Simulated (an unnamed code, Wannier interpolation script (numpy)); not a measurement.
# TePb: Hall response under strain, part 2 of 2

How sensitive is the Hall response of TePb to the lattice?

unnamed code; LDA, plane waves, spinors with spin–orbit coupling; Wannier interpolation.

So far. Step 7 (Sums over the zone): The model follows the run's bands within 1.63 eV of the Fermi energy to 26 meV r.m.s. and 146 meV at worst, inside the 50 and 400 meV that were set as limits. Step 7 (Sums over the zone): On the meshes from coarse to fine the spin Hall component z:xy at 300 K reads 670, 672 and 671 (hbar/e) S/cm. The last step changes it by under 1 %, so at the Fermi energy the sum has settled for this model.

## Step 8: Self-consistent run, the unnamed code

Level of this step: LDA plane-wave DFT on spinors with spin-orbit coupling, PAW potentials (unnamed code).

The cell is changed (volume strain +0.060, counted from the unstrained cell), and the chain is run anew.

The cell differs from the one that the last finished run ended in (a 4.674 → 4.659 Å, b 4.674 → 4.659 Å, c 4.397 → 4.659 Å, α 61.9 → 60.0°, β 61.9 → 60.0°, γ 56.1 → 60.0°).

File input.yaml:

```yaml
crystal:
  lattice:
    - [0.0, 3.29436903, 3.29436903]
    - [3.29436903, 0.0, 3.29436903]
    - [3.29436903, 3.29436903, 0.0]
  atoms:
    - { symbol: Te, position: [0.5, 0.5, 0.5] }
    - { symbol: Pb, position: [0.0, 0.0, 0.0] }
kpoints:
  mp_grid: { grid: [6, 6, 6] }
  band_path:
    path:
      - [0.0, 0.0, 0.0]
      - [0.5, 0.0, 0.5]
      - [0.625, 0.25, 0.625]
      - [0.375, 0.375, 0.75]
      - [0.0, 0.0, 0.0]
      - [0.5, 0.5, 0.5]
    npoints: 15
scf:
  occupations: { method: fermi_dirac, width: 0.05 }
  n_extra_bands: 8
  max_iter: 120
hamiltonian:
  xc: lda
magnetization:
  noncollinear: true
  spin_orbit: true
output:
  write_bands: true
  eigenvalues: true
checkpoint:
  write: ck
```

Started as:

```bash
> dft run input.yaml --threads 2 --pin off --max-ram 5120MiB --backend cpu --events-out ev --progress --plain --runs-dir out
```

Numbers of over 12 decimals in the logs are rounded to 6 here.

What it wrote:

```text
[...]
Crystal: 2 atoms, lattice volume = 71.507 Å³
Basis set: ecut = 420 eV, 1411 PW (Γ)
Bands: 38, of which v1, the nominal top of the filled ones, is band 30 counted from 1 (29 counted from 0)
Symmetry: 48 space group operations + 48 with time reversal
[...]
k-points: 16 of 216
Projection manifold: j_resolved (fully-relativistic pseudo-atomic orbitals)
[...]
k-point 0: bands = [... 26 lower, 6.6290, 6.6290, 6.6290, 6.6290, 9.8751, 9.8751, 12.0075, 12.0075, ... 4 higher]
  k-point 1: bands = [... 26 lower, 6.6811, 6.6811, 6.8305, 6.8305, 9.2070, 9.2070, 10.8064, 10.8064, ... 4 higher]
  k-point 2: bands = [... 26 lower, 6.8416, 6.8416, 7.2032, 7.2032, 8.1129, 8.1129, 9.4107, 9.4107, ... 4 higher]
  k-point 15: bands = [... 26 lower, 4.3424, 4.3424, 6.3434, 6.3434, 9.9027, 9.9027, 11.8960, 11.8960, ... 4 higher]
[key lines of the parts left out:]
SCF converged after 8 iterations
Magnetization: |M| = 0.0000 μB,  M = (+0.0000, +0.0000, +0.0000) μB
Free energy (F): -18469.519559 eV
Fermi energy:    7.511205 eV
```

Elapsed: 30 s, on 2 threads of Arm Neoverse N1, shared host; peak memory 0.54 GiB.

This step gave:

```
Fermi energy                      : 7.511 eV
gap, the smaller of mesh and path : 0.058 eV
```

The run, held to time reversal, converged; its Fermi energy lies at 7.51 eV on this program's zero.

## Step 9: Overlaps and projections

The Wannier step is made anew for this run.

Trial orbitals: Te 5s, Te 5p, Pb 6s and Pb 6p (16 spinor functions). The windows are counted from 7.49 eV, midway between the highest filled and the lowest empty state of the run before: outer to 10.8 eV above it, frozen to 1.5 eV.

input.yaml, the sections that differ from step 8:

```yaml
kpoints:
  mp_grid: { grid: [6, 6, 6] }
checkpoint:
  read: ck
output:
  wannier:
    kmesh: [4, 4, 4]
    projections:
      - { species: Te, l: s, shell: 5 }
      - { species: Te, l: p, shell: 5 }
      - { species: Pb, l: s, shell: 6 }
      - { species: Pb, l: p, shell: 6 }
    seedname: w
    disentanglement: { window: [-4.32, 18.28], frozen_window: [-4.32, 8.96] }
# crystal, scf, hamiltonian, magnetization: as in step 8
```

What it wrote:

```text
[...]
Crystal: 2 atoms, lattice volume = 71.507 Å³
Basis set: ecut = 420 eV, 1411 PW (Γ)
Bands: 38, of which v1, the nominal top of the filled ones, is band 30 counted from 1 (29 counted from 0)
Symmetry: 48 space group operations + 48 with time reversal
[...]
k-points: 16 of 216
Projection manifold: j_resolved (fully-relativistic pseudo-atomic orbitals)
[...]
k-point 0: bands = [... 26 lower, 6.6290, 6.6290, 6.6290, 6.6290, 9.8751, 9.8751, 12.0076, 12.0076, ... 4 higher]
  k-point 1: bands = [... 26 lower, 6.6810, 6.6810, 6.8305, 6.8305, 9.2071, 9.2071, 10.8065, 10.8065, ... 4 higher]
  k-point 2: bands = [... 26 lower, 6.8415, 6.8415, 7.2032, 7.2032, 8.1129, 8.1129, 9.4108, 9.4108, ... 4 higher]
  k-point 15: bands = [... 26 lower, 4.3424, 4.3424, 6.3434, 6.3434, 9.9027, 9.9027, 11.8959, 11.8959, ... 4 higher]
[key lines of the parts left out:]
SCF converged after 3 iterations
Magnetization: |M| = 0.0000 μB,  M = (+0.0000, +0.0000, +0.0000) μB
Free energy (F): -18469.519559 eV
Fermi energy:    7.511205 eV
```

Elapsed: 40 s, on 2 threads; peak memory 0.63 GiB.

The run warns that some states missed the solver's threshold; the test on the path below shows whether that reached the model.

The run wrote the overlaps, projections and energies for the next step.

## Step 10: Interpolation on dense meshes

The script again builds its own model from the overlaps and sums it.

File berry.in:

```
seed = w
model = projections
fermi_energy = 7.48668
temperature = 300
threads = 2
meshes = 24 24 24  56 56 56  84 84 84
reduce_mesh = true
outer_window = -4.32 15.56
frozen_window = -4.32 9.21
subspace_iterations = 15
spread_steps = 150
start = atomic
broadening = 0.1
bands_file = bands.tsv
path = 0 0 0  0.5 0 0.5  0.625 0.25 0.625  0.375 0.375 0.75  0 0 0  0.5 0.5 0.5
check_window = 1.53
```

Started as:

```bash
> python berry.py berry.in
```

What it wrote:

```text
Wannier interpolation of Berry-phase quantities

 bands 50, functions 16, k-points 64 (4 4 4), neighbours 8
 states in the outer window: 16 to 26; frozen: 10 to 14
 subspace: Omega_I = 26.8245 A^2 after 8 iterations; least singular value of the projections 5.49e-01; spread descent 14 steps; share on the trial orbitals 0.9993
 total spread 37.9168 A^2
   n      centre (A)                     spread (A^2)
   1    3.2944    3.2944    3.2944     1.3535
   2    3.2944    3.2944    3.2944     1.3535
   3    3.2944    3.2944    3.2944     2.2720
   4    3.2944    3.2944    3.2944     2.2720
   5    3.2944    3.2944    3.2944     2.2720
   6    3.2944    3.2944    3.2944     2.2720
[...]
sums are averaged over 96 operations of the point group (48 with time reversal)

 bands on the path within 1.53 eV of the Fermi level: miss against the run's own, r.m.s. 17.8 meV, largest 61 meV (466 levels)
 model ready after 2 s

 anomalous Hall conductivity at the Fermi level (S/cm)
   mesh            T = 0: yz          zx          xy    |  T: yz          zx          xy       seconds   points summed
   24   24   24          0.0         0.0         0.0  |         0.0         0.0         0.0       7.4     13824
   56   56   56          0.0         0.0         0.0  |         0.0         0.0         0.0       3.7      6656
   84   84   84          0.0         0.0         0.0  |         0.0         0.0         0.0       9.7     18304
 mesh 24 24 24: spin Hall z:xy x:yz y:zx     114.7     114.7     114.7; orbital       4.4       4.4       4.4; Nernst   0.000   0.000   0.000
 mesh 56 56 56: spin Hall z:xy x:yz y:zx     139.5     139.5     139.5; orbital     -12.2     -12.2     -12.2; Nernst   0.000   0.000   0.000
 mesh 84 84 84: spin Hall z:xy x:yz y:zx     124.9     124.9     124.9; orbital      -2.5      -2.5      -2.5; Nernst   0.000   0.000   0.000
 largest part removed by the averaging on the shifted mesh 24 24 24 (noise of model and mesh): ahc 0, shc 9, ohc 13

 at the Fermi level, T = 300 K: states below 10.000, density of states 0.020 /eV a cell
[...]
plasma energies xx yy zz (eV):    0.283    0.283    0.283
[...]
spin Hall conductivity ((hbar/e) S/cm); rows current, columns field
   x         0.0        0.0        0.0
             0.0        0.0      124.9
             0.0     -124.9        0.0
   y         0.0        0.0     -124.9
             0.0        0.0        0.0
           124.9        0.0        0.0
   z         0.0      124.9        0.0
          -124.9        0.0        0.0
             0.0        0.0        0.0
 orbital (atom-centred) Hall conductivity ((hbar/e) S/cm); rows current, columns field
   x         0.0        0.0        0.0
             0.0        0.0       -2.5
             0.0        2.5        0.0
   y         0.0        0.0        2.5
             0.0        0.0        0.0
            -2.5        0.0        0.0
   z         0.0       -2.5        0.0
             2.5        0.0        0.0
             0.0        0.0        0.0
[...]
done after 22 s
```

Wall time 23 s (2 threads); peak memory 0.15 GiB; 43 s of CPU time.

The model follows the run's bands within 1.53 eV of the Fermi energy to 18 meV r.m.s. and 61 meV at worst, inside the 50 and 400 meV that were set as limits.

On the meshes from coarse to fine the spin Hall component z:xy at 300 K reads 115, 140 and 125 (hbar/e) S/cm. The last step changes it by about 12 %, so the sum is not converged.

## Step 11: The runs together

| run | spin Hall conductivity ((hbar/e) S/cm) | miss along the path near the Fermi energy, r.m.s. (eV) | core-minutes |
| --- | --- | --- | --- |
| unstrained | 205 | 0.0194 | 3.1 |
| axial strain +0.080 | 671 | 0.0262 | 4.5 |
| volume strain +0.060 | 125 | 0.0178 | 3.1 |

The runs together, line z:xy. Table of spin Hall conductivity, z:xy by shift of the Fermi energy, zero at the neutral filling; values in (hbar/e) S/cm:

| shift of the Fermi energy (eV) | unstrained | axial strain +0.080 | volume strain +0.060 |
| --- | --- | --- | --- |
| -1.50 | 433 | 563 | 404 |
| -1.40 | 448 | 533 | 424 |
| -1.35 | 453 | 519 | 434 |
| -1.25 | 460 | 489 | 450 |
| -1.20 | 463 | 462 | 456 |
| -1.10 | 468 | 347 | 467 |
| -1.00 | 436 | 298 | 482 |
| -0.95 | 423 | 320 | 489 |
| -0.85 | 435 | 408 | 469 |
| -0.75 | 435 | 474 | 455 |
| -0.70 | 430 | 491 | 452 |
| -0.60 | 413 | 496 | 433 |
| -0.55 | 401 | 490 | 422 |
| -0.45 | 373 | 480 | 387 |
| -0.35 | 323 | 496 | 328 |
| -0.30 | 292 | 533 | 288 |
| -0.20 | 228 | 665 | 193 |
| -0.10 | 204 | 712 | 120 |
| -0.05 | 206 | 701 | 118 |
| 0.00 | 205 | 671 | 125 |
| 0.05 | 201 | 621 | 116 |
| 0.10 | 187 | 547 | 101 |
| 0.20 | 145 | 344 | 85.1 |
| 0.30 | 124 | 220 | 80.8 |
| 0.35 | 120 | 194 | 81.3 |
| 0.45 | 123 | 182 | 87 |
| 0.55 | 135 | 213 | 98.6 |
| 0.60 | 144 | 235 | 107 |
| 0.70 | 168 | 252 | 128 |
| 0.75 | 182 | 252 | 141 |
| 0.85 | 202 | 245 | 162 |
| 0.95 | 213 | 231 | 174 |
| 1.00 | 216 | 223 | 178 |
| 1.10 | 218 | 205 | 183 |
| 1.20 | 216 | 198 | 183 |
| 1.25 | 215 | 199 | 182 |
| 1.35 | 215 | 208 | 180 |
| 1.40 | 216 | 214 | 180 |
| 1.50 | 219 | 226 | 182 |

The three components z:xy, x:yz and y:zx, in (ħ/e) S/cm:

| run | z:xy | x:yz | y:zx |
| --- | --- | --- | --- |
| unstrained | 205 | 205 | 205 |
| axial strain +0.080 | 671 | 223 | 231 |
| volume strain +0.060 | 125 | 125 | 125 |

## Step 12: Summary of results

| Property | Result |
| --- | --- |
| spin Hall conductivity z:xy, unstrained | 205 (hbar/e) S/cm |
| spin Hall conductivity z:xy, axial strain +0.080 | 671 (hbar/e) S/cm |
| spin Hall conductivity z:xy, volume strain +0.060 | 125 (hbar/e) S/cm, in doubt |

The component that moves most, z:xy, spans 125 to 671 (ħ/e) S/cm over the 3 runs whose values stand. Atoms moved with the cell and were not relaxed. In doubt for volume strain +0.060: the spin Hall value (not converged in the mesh). Axial strain changes the main axis by the stated share at fixed volume. Only the intrinsic part is computed; wherever there are carriers, scattering adds side-jump and skew parts of either sign.

[Logs and program files are shortened in this print: banners, set-up blocks, solver, clock and traceback lines can be left out without a mark of their own.]

[Logs are printed without paths, hosts, clocks, repeated set-up lines and the standing remarks that a program may print on its own settings, such as how far it seeks lower states.]

[Hosts, paths, dates, database ids (printed as entryN), source tags and the programs' standing remarks are cut or masked in the printed files.]

[Where a cell is said to come from a database of computed structures, the database is the Materials Project.]

[Lattice constants of own cells that a recipe calls measured were typed without a cited source.]
